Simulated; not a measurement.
# A low-energy model for NaVSe2 (R-3m): bands, U and J

Aim: U, U′ and J for the V t2g shell of NaVSe2 (R-3m).

Calculated with an electronic-structure code; non-magnetic LDA, then constrained RPA, plane waves, PAW.

**1. Starting point**

The structure is trigonal, space group R-3m (No. 166). Conventional cell: a = 3.763 Å, b = 3.763 Å, c = 20.312 Å, α = 90.00°, β = 90.00°, γ = 120.00°. Nearest to Na lie 6 Se at 2.94 Å. V has 6 Se at 2.59 Å nearest. Se has 3 V at 2.59 Å and 3 Na at 2.94 Å nearest. Farther neighbours and most contacts between anions are not listed.

The cell and positions are those that the Materials Project relaxed with its own functionals (PBE, PBE+U or r2SCAN), kept fixed. At the settings of the band run the largest force is still 0.41 eV/Å. The default PAW set here is soft_2. Its files were made with PBE.

**2. LDA bands and orbital weights**

This step: DFT, LDA, plane waves, PAW.

Input file input.yaml:

```yaml
crystal:
  lattice:
    - [-3.02201542, -5.68289683, -3.02201542]
    - [-5.68289683, -3.02201542, -3.02201542]
    - [-3.02201542, -3.02201542, -5.68289683]
  atoms:
    - { symbol: Na, position: [0.5, 0.5, 0.5] }
    - { symbol: V, position: [0.0, 0.0, 0.0] }
    - { symbol: Se, position: [0.2638869, 0.2638869, 0.2638869] }
    - { symbol: Se, position: [0.7361131, 0.7361131, 0.7361131] }
kpoints:
  mp_grid: { grid: [12, 12, 12] }
  band_path:
    path:
      - [[0.0, 0.0, 0.0], [0.5, 0.5, 0.5], [0.81617159, 0.18382841, 0.5]]
      - [[0.5, -0.18382841, 0.18382841], [0.5, 0.0, 0.0], [0.0, 0.0, 0.0], [0.3419142, -0.3419142, 0.0]]
      - [[0.6580858, 0.0, 0.3419142], [0.5, 0.0, 0.5], [0.0, 0.0, 0.0]]
    npoints: 10
hamiltonian:
  xc: lda
scf:
  occupations: { method: gaussian, width: 0.08 }
  n_extra_bands: 19
  max_iter: 150
output:
  eigenvalues: true
  forces: true
  stress: true
  fatbands: true
  write_density: true
  write_potential: true
  elf: true
  volumetric_format: npy
```

On the command line:

```console
$ dft run input.yaml --threads 4 --pin off --max-ram 9216MiB --backend cpu --events-out ev --progress --plain --runs-dir out
```

Numbers of over 12 decimals in the logs are rounded to 6 here.

The program printed:

```text
basis.fft_grid_basis auto: the FFT boxes are laid along the combinations [[1, -1, 0], [0, 1, 0], [0, -1, 1]] of the cell's own vectors, 3.763, 7.111 and 3.763 Å long. The dense box has 27×48×27 points. Along the cell's own vectors, as sized, it would have 48×48×48, 3.16 times as many. Of the 12 symmetry operations that the crystal satisfies within crystal.symmetry.tolerance (time reversal apart; of a slab, those that [...]
scf.n_extra_bands = 19 over 27 filled bands (N_el = 54.0): the run solves 46 bands
Engine: dft, aarch64-unknown-linux-gnu
Pseudopotentials: kind: paw
Pseudopotential: Na, paw, valence charge 9, recommended cutoff 420 eV (normal), Na.paw
Pseudopotential: V, paw, valence charge 13, recommended cutoff 420 eV (normal), V.paw
Pseudopotential: Se, paw, valence charge 16, recommended cutoff 420 eV (normal), Se.paw
Functional definition: SPW92
  exchange = slater_x
  correlation = pw_c
Crystal: 4 atoms, lattice volume = 83.030 Å³
Basis set: ecut = 420 eV, 1655 PW (Γ), FFT grids on a1−a2, a2, −a2+a3
Bands: 46, of which v1, the nominal top of the filled ones, is band 27 counted from 1 (26 counted from 0)
Symmetry: 12 space group operations
Space group: R-3m (ITA 166), of the structure as read, at distance tolerance 4.4e-5 Å
k-points: 189 of 1728
Non-local potential: Na, projectors of the file, l = 0: 3, l = 1: 2, l = 2: 1
Non-local potential: V, projectors of the file, l = 0: 3, l = 1: 2, l = 2: 3, l = 3: 1
Non-local potential: Se, projectors of the file, l = 0: 2, l = 1: 2, l = 2: 3, l = 3: 1
PAW form: soft (Blöchl's): semilocal exchange-correlation on the pseudo side does not see the compensation charge
PAW frozen core: Na, regenerated for the run's functional, and the local potential with it (the file was generated under x = pbe(κ = 0.804, μ = 0.219515), c = pbe(β = 0.066725))
PAW frozen core: V, regenerated for the run's functional, and the local potential with it (the file was generated under x = pbe(κ = 0.804, μ = 0.219515), c = pbe(β = 0.066725))
PAW frozen core: Se, regenerated for the run's functional, and the local potential with it (the file was generated under x = pbe(κ = 0.804, μ = 0.219515), c = pbe(β = 0.066725))
PAW one-centre angular grid: Na, 110 points (default); XC on 64 Gauss nodes
PAW one-centre angular grid: V, 590 points (default); XC on 64 Gauss nodes
PAW one-centre angular grid: Se, 590 points (default); XC on 64 Gauss nodes
Initial density: superposition of atomic densities (neutral atoms: chi_scale 0, normalization atom), corrected by the library's trained network
Initial wavefunctions: pseudopotential atomic-orbital guess
Functional: x = slater, c = lda
SCF iter   1: F=—  HF=-15096.499951 eV  |F-HF|=—  |Δ(HF+E_count)|=         —  Δρ=9.37e-3  dr2=3.39e-2  ethr=1.77e-3  ⟨swp⟩=5.1  Hψ=32953  notcnv=0  defer=1145
preconditioner: auto → LDOS  [metal: Δε(μ)=0.004 eV  Ē_g=13.276 eV  σ=0.080 eV  W_gap=0.03  n_scr=28 (ndim 8)  ℏωp=17.3 eV  f_vac=0.059  D(μ)=2.66/eV (n_scr^D=22)  β→1.0]
SCF iter   2: F=—  HF=-15096.513206 eV  |F-HF|=—  |Δ(HF+E_count)|=   1.33e-2  Δρ=1.56e-2  dr2=8.75e-2  ethr=6.28e-5  ⟨swp⟩=2.0  Hψ=16744  notcnv=0  defer=2138
SCF iter   3: F=—  HF=-15096.491744 eV  |F-HF|=—  |Δ(HF+E_count)|=   2.15e-2  Δρ=4.72e-3  dr2=7.58e-3  ethr=6.28e-5  ⟨swp⟩=2.0  Hψ=12792  notcnv=0  defer=2138
SCF iter   4: F=—  HF=-15096.489266 eV  |F-HF|=—  |Δ(HF+E_count)|=   2.48e-3  Δρ=8.93e-4  dr2=3.95e-4  ethr=1.40e-5  ⟨swp⟩=2.0  Hψ=7254  notcnv=0  defer=2138
SCF iter   5: F=—  HF=-15096.489175 eV  |F-HF|=—  |Δ(HF+E_count)|=   9.02e-5  Δρ=1.30e-4  dr2=1.44e-5  ethr=7.31e-7  ⟨swp⟩=1.9  Hψ=6733  notcnv=0  defer=2138
SCF iter   6: F=—  HF=-15096.489170 eV  |F-HF|=—  |Δ(HF+E_count)|=   5.35e-6  Δρ=4.03e-5  dr2=1.90e-6  ethr=2.66e-8  ⟨swp⟩=2.0  Hψ=8847  notcnv=0  defer=2138
SCF iter   7: F=-15096.489170 eV  HF=-15096.489170 eV  |F-HF|=6.47e-8  |Δ(HF+E_count)|=   4.62e-7  Δρ=9.82e-6  dr2=9.82e-8  ethr=1.85e-10  ⟨swp⟩=12.9  Hψ=66056  notcnv=0
SCF 1 converged in 7 iterations: F = -15096.489170 eV  dr2 = 9.82e-8
  greatest PAW one-centre occupation: 1.000 electrons in one spin orbital (limit 2), on the Se atom at site 3 (counted from 0), in its partial waves of l = 2
NSCF: frozen V_eff on 73 k-points
SCF converged after 7 iterations
Free energy (F): -15096.489170 eV
Harris-Foulkes:  -15096.489170 eV  (|F-HF|=6.47e-8)
Internal energy: -15096.479317 eV  (E = F + TS)
E sigma→0 (E₀):  -15096.484243 eV
Entropy (-TS):   -0.009853 eV (-2.463 meV/atom)
Fermi energy:    8.806059 eV
--- Per-component energies (eV) ---
  E_band       = -1184.618936
  E_kinetic    = 692.766190
  E_local      = -7490.124968  (includes V_loc(G=0)·N_el)
  E_nonlocal   = -1101.901765
  E_hartree    = 3468.259933
  E_xc         = -374.010806
  E_vxc        = -410.668048  (∫ρ·V_xc dr)
  E_paw        = -4959.914104  (= ΣΔE_a)
  E_vpaw       = 188.775764  (= ΣTr[D̂ρ^β])
  E_aug_tail   = -0.001000  (compensation charges beyond the density's cutoff)
  E_ewald      = -5336.474563
  E_core_change = 4.921764  (= ΣΔE_core)
  E_smearing   = -0.009853  (= −TS)
  E_closure    = -0.000000  (closes the sum)
  Σ components = -15096.489170   (vs F -15096.489170, Δ=0.00e0)
--- Forces (eV/Å), atoms counted from 1 ---
  atom   1  Na    -0.00000000     0.00000000     0.00000000
  atom   2  V     -0.00000000    -0.00000000     0.00000000
  atom   3  Se    -0.23881642    -0.23881642    -0.23881642
  atom   4  Se     0.23881642     0.23881642     0.23881642
  max |Σ_I F_I| component: 5.55e-17 eV/Å
--- Stress (GPa, compression-positive) ---
       -7.446075       1.709026       1.709026
        1.709026      -7.446075       1.709026
        1.709026       1.709026      -7.446075
  P = ⅓ Tr σ = -7.4461 GPa (-74.461 kbar)
--- Band table (eV; the first three rows and the last of 189) ---
  k-point 0: bands = [... 23 lower, 7.4108, 8.0213, 8.0213, 8.4545, 8.4545, 8.8410, 10.9434, 10.9434, ... 15 higher]
  k-point 1: bands = [... 23 lower, 7.3794, 7.5003, 7.7098, 8.5718, 8.7187, 8.9237, 10.5771, 10.8736, ... 15 higher]
  k-point 2: bands = [... 23 lower, 6.3279, 7.2766, 7.5199, 8.5500, 8.9921, 9.0856, 10.1159, 10.7481, ... 15 higher]
  k-point 188: bands = [... 23 lower, 5.6687, 7.9302, 7.9302, 8.4593, 8.4593, 9.0999, 11.0362, 11.0362, ... 15 higher]
```

Wall time 15 s (4 threads of Arm Neoverse V1, shared host); peak memory 0.77 GiB; 58 s of CPU time.

The column dr2 measures how far the density is from self-consistency, as an energy; F and HF (Harris–Foulkes) agree once it is small.

This step gave:

```yaml
pressure: -7.446 GPa
```

Electronic bands along the path, in eV, zero at the Fermi level:

| point | band 24 | band 25 | band 26 | band 27 | band 28 | band 29 | band 30 | band 31 |
| --- | --- | --- | --- | --- | --- | --- | --- | --- |
| Γ | -1.40 | -0.78 | -0.78 | -0.35 | -0.35 | 0.03 | 2.14 | 2.14 |
| halfway | -2.27 | -0.83 | -0.83 | -0.35 | -0.35 | 0.23 | 2.18 | 2.18 |
| T | -3.14 | -0.88 | -0.88 | -0.35 | -0.35 | 0.29 | 2.23 | 2.23 |
| halfway | -3.11 | -2.46 | -1.90 | -0.16 | 0.04 | 0.59 | 1.30 | 1.57 |
| H2 | -3.40 | -2.93 | -2.80 | -0.03 | 0.29 | 0.29 | 1.43 | 1.58 |
| jump to H0 | -3.40 | -2.93 | -2.80 | -0.03 | 0.29 | 0.29 | 1.43 | 1.58 |
| halfway | -3.16 | -3.02 | -2.96 | -0.04 | 0.20 | 0.32 | 1.36 | 1.73 |
| L | -3.00 | -2.96 | -2.33 | -0.44 | 0.11 | 0.36 | 1.71 | 2.01 |
| halfway | -3.05 | -1.90 | -1.62 | -0.33 | 0.27 | 0.44 | 1.21 | 1.89 |
| Γ | -1.40 | -0.78 | -0.78 | -0.35 | -0.35 | 0.03 | 2.14 | 2.14 |
| halfway | -3.18 | -2.44 | -1.81 | -0.15 | 0.35 | 0.41 | 1.16 | 1.84 |
| S0 | -3.39 | -2.94 | -2.83 | -0.02 | 0.30 | 0.30 | 1.40 | 1.59 |
| jump to S2 | -3.39 | -2.94 | -2.83 | -0.02 | 0.30 | 0.30 | 1.40 | 1.59 |
| halfway | -3.21 | -2.81 | -2.61 | -0.24 | 0.15 | 0.32 | 1.64 | 1.99 |
| F | -2.96 | -2.61 | -2.40 | -0.61 | 0.11 | 0.36 | 2.15 | 2.24 |
| halfway | -3.04 | -1.90 | -1.69 | -0.31 | 0.25 | 0.34 | 1.52 | 1.95 |
| Γ | -1.40 | -0.78 | -0.78 | -0.35 | -0.35 | 0.03 | 2.14 | 2.14 |

Of the projections kept (V 3d, Se 4p), the largest for each band there; the rest of the weight can lie on other orbitals:

| point | band 24 | band 25 | band 26 | band 27 | band 28 | band 29 | band 30 | band 31 |
| --- | --- | --- | --- | --- | --- | --- | --- | --- |
| Γ | Se 4p 0.98 | Se 4p 0.99 | Se 4p 0.99 | V 3d 0.98 | V 3d 0.98 | V 3d 0.86 | V 3d 0.52 | V 3d 0.52 |
| T | Se 4p 0.68 | Se 4p 0.99 | Se 4p 0.99 | V 3d 0.98 | V 3d 0.98 | V 3d 0.81 | V 3d 0.51 | V 3d 0.51 |
| H2 | Se 4p 0.89 | Se 4p 0.74 | Se 4p 0.80 | V 3d 0.94 | V 3d 0.86 | V 3d 0.89 | V 3d 0.64 | V 3d 0.67 |
| H0 | Se 4p 0.89 | Se 4p 0.74 | Se 4p 0.80 | V 3d 0.94 | V 3d 0.86 | V 3d 0.89 | V 3d 0.64 | V 3d 0.67 |
| L | Se 4p 0.59 | Se 4p 0.93 | Se 4p 0.97 | V 3d 0.86 | V 3d 0.99 | V 3d 0.93 | V 3d 0.67 | V 3d 0.58 |
| Γ | Se 4p 0.98 | Se 4p 0.99 | Se 4p 0.99 | V 3d 0.98 | V 3d 0.98 | V 3d 0.86 | V 3d 0.52 | V 3d 0.52 |

Electrostatic potential energy in the ac plane of the conventional cell at fractional y = 0.000, with atoms of Na and V and Se within 0.2 Å of it. With pseudopotentials it is smooth inside the atoms' cores, unlike the true potential.

Ten even steps from '0' (-19 eV) to '9' (12 eV), each cell a mean:
```
00258899987310
88999887889998
99999988999999
99999888899999
99999988999999
44468999998544
64248999986335
66788877888876
99998877889999
99999877889999
88999999999988
01378999998620
12578999998742
99999988999999
99999877889999
99998877789999
55688888888755
65238999986236
44579999998654
99999888899999
99999988899999
99999988899999
77888888889887
00047899986200
```
Columns run along a (3.8 Å; values clipped at the 3rd and 97th percentile), rows up along c (20.3 Å), edges of the conventional cell, whose origin can differ from the input's. Atoms in or near the plane, at fractional coordinates: Na at (0.00, 0.50), V at (0.00, 0.00), Se at (0.00, 0.74), Se at (0.00, 0.26).

Valence density in the ac plane of the conventional cell at fractional y = 0.000, with atoms of Na and V and Se within 0.2 Å of it. It is the smooth field of the valence electrons, not physical close to the nuclei.

Ten steps, logarithmic in the rise over the least value, from '0' (0 e/Å³) to '9' (27 e/Å³), each cell a mean:
```
76421111111256
00001111111000
00000011000000
00000000000000
10000000000000
65321000001246
98521100012368
22111111111112
00000111110000
00001112110000
00000011000000
86400000000157
75300000000146
00000111100000
00001112110000
00000111110000
33211100011123
98521100012369
54210000001234
00000000000000
00000000000000
00000111100000
11111111111111
76421100011357
```
Columns run along a (3.8 Å), rows up along c (20.3 Å), edges of the conventional cell, whose origin can differ from the input's. Atoms in or near the plane, at fractional coordinates: Na at (0.00, 0.50), V at (0.00, 0.00), Se at (0.00, 0.74), Se at (0.00, 0.26).

(Continued in part 2 of 2.)

[Paths, hosts, dates, memory and timing lines, banners, echoed tables and standing remarks are left out of the program output.]

[Logs are printed without paths, hosts, clocks, repeated set-up lines and the standing remarks that a program may print on its own settings, such as how far it seeks lower states.]

[Runs of the session that timed out or met a known fault of the program may be left out.]

[Hosts, paths, dates, database ids (printed as entryN), source tags and the programs' standing remarks are cut or masked in the printed files.]
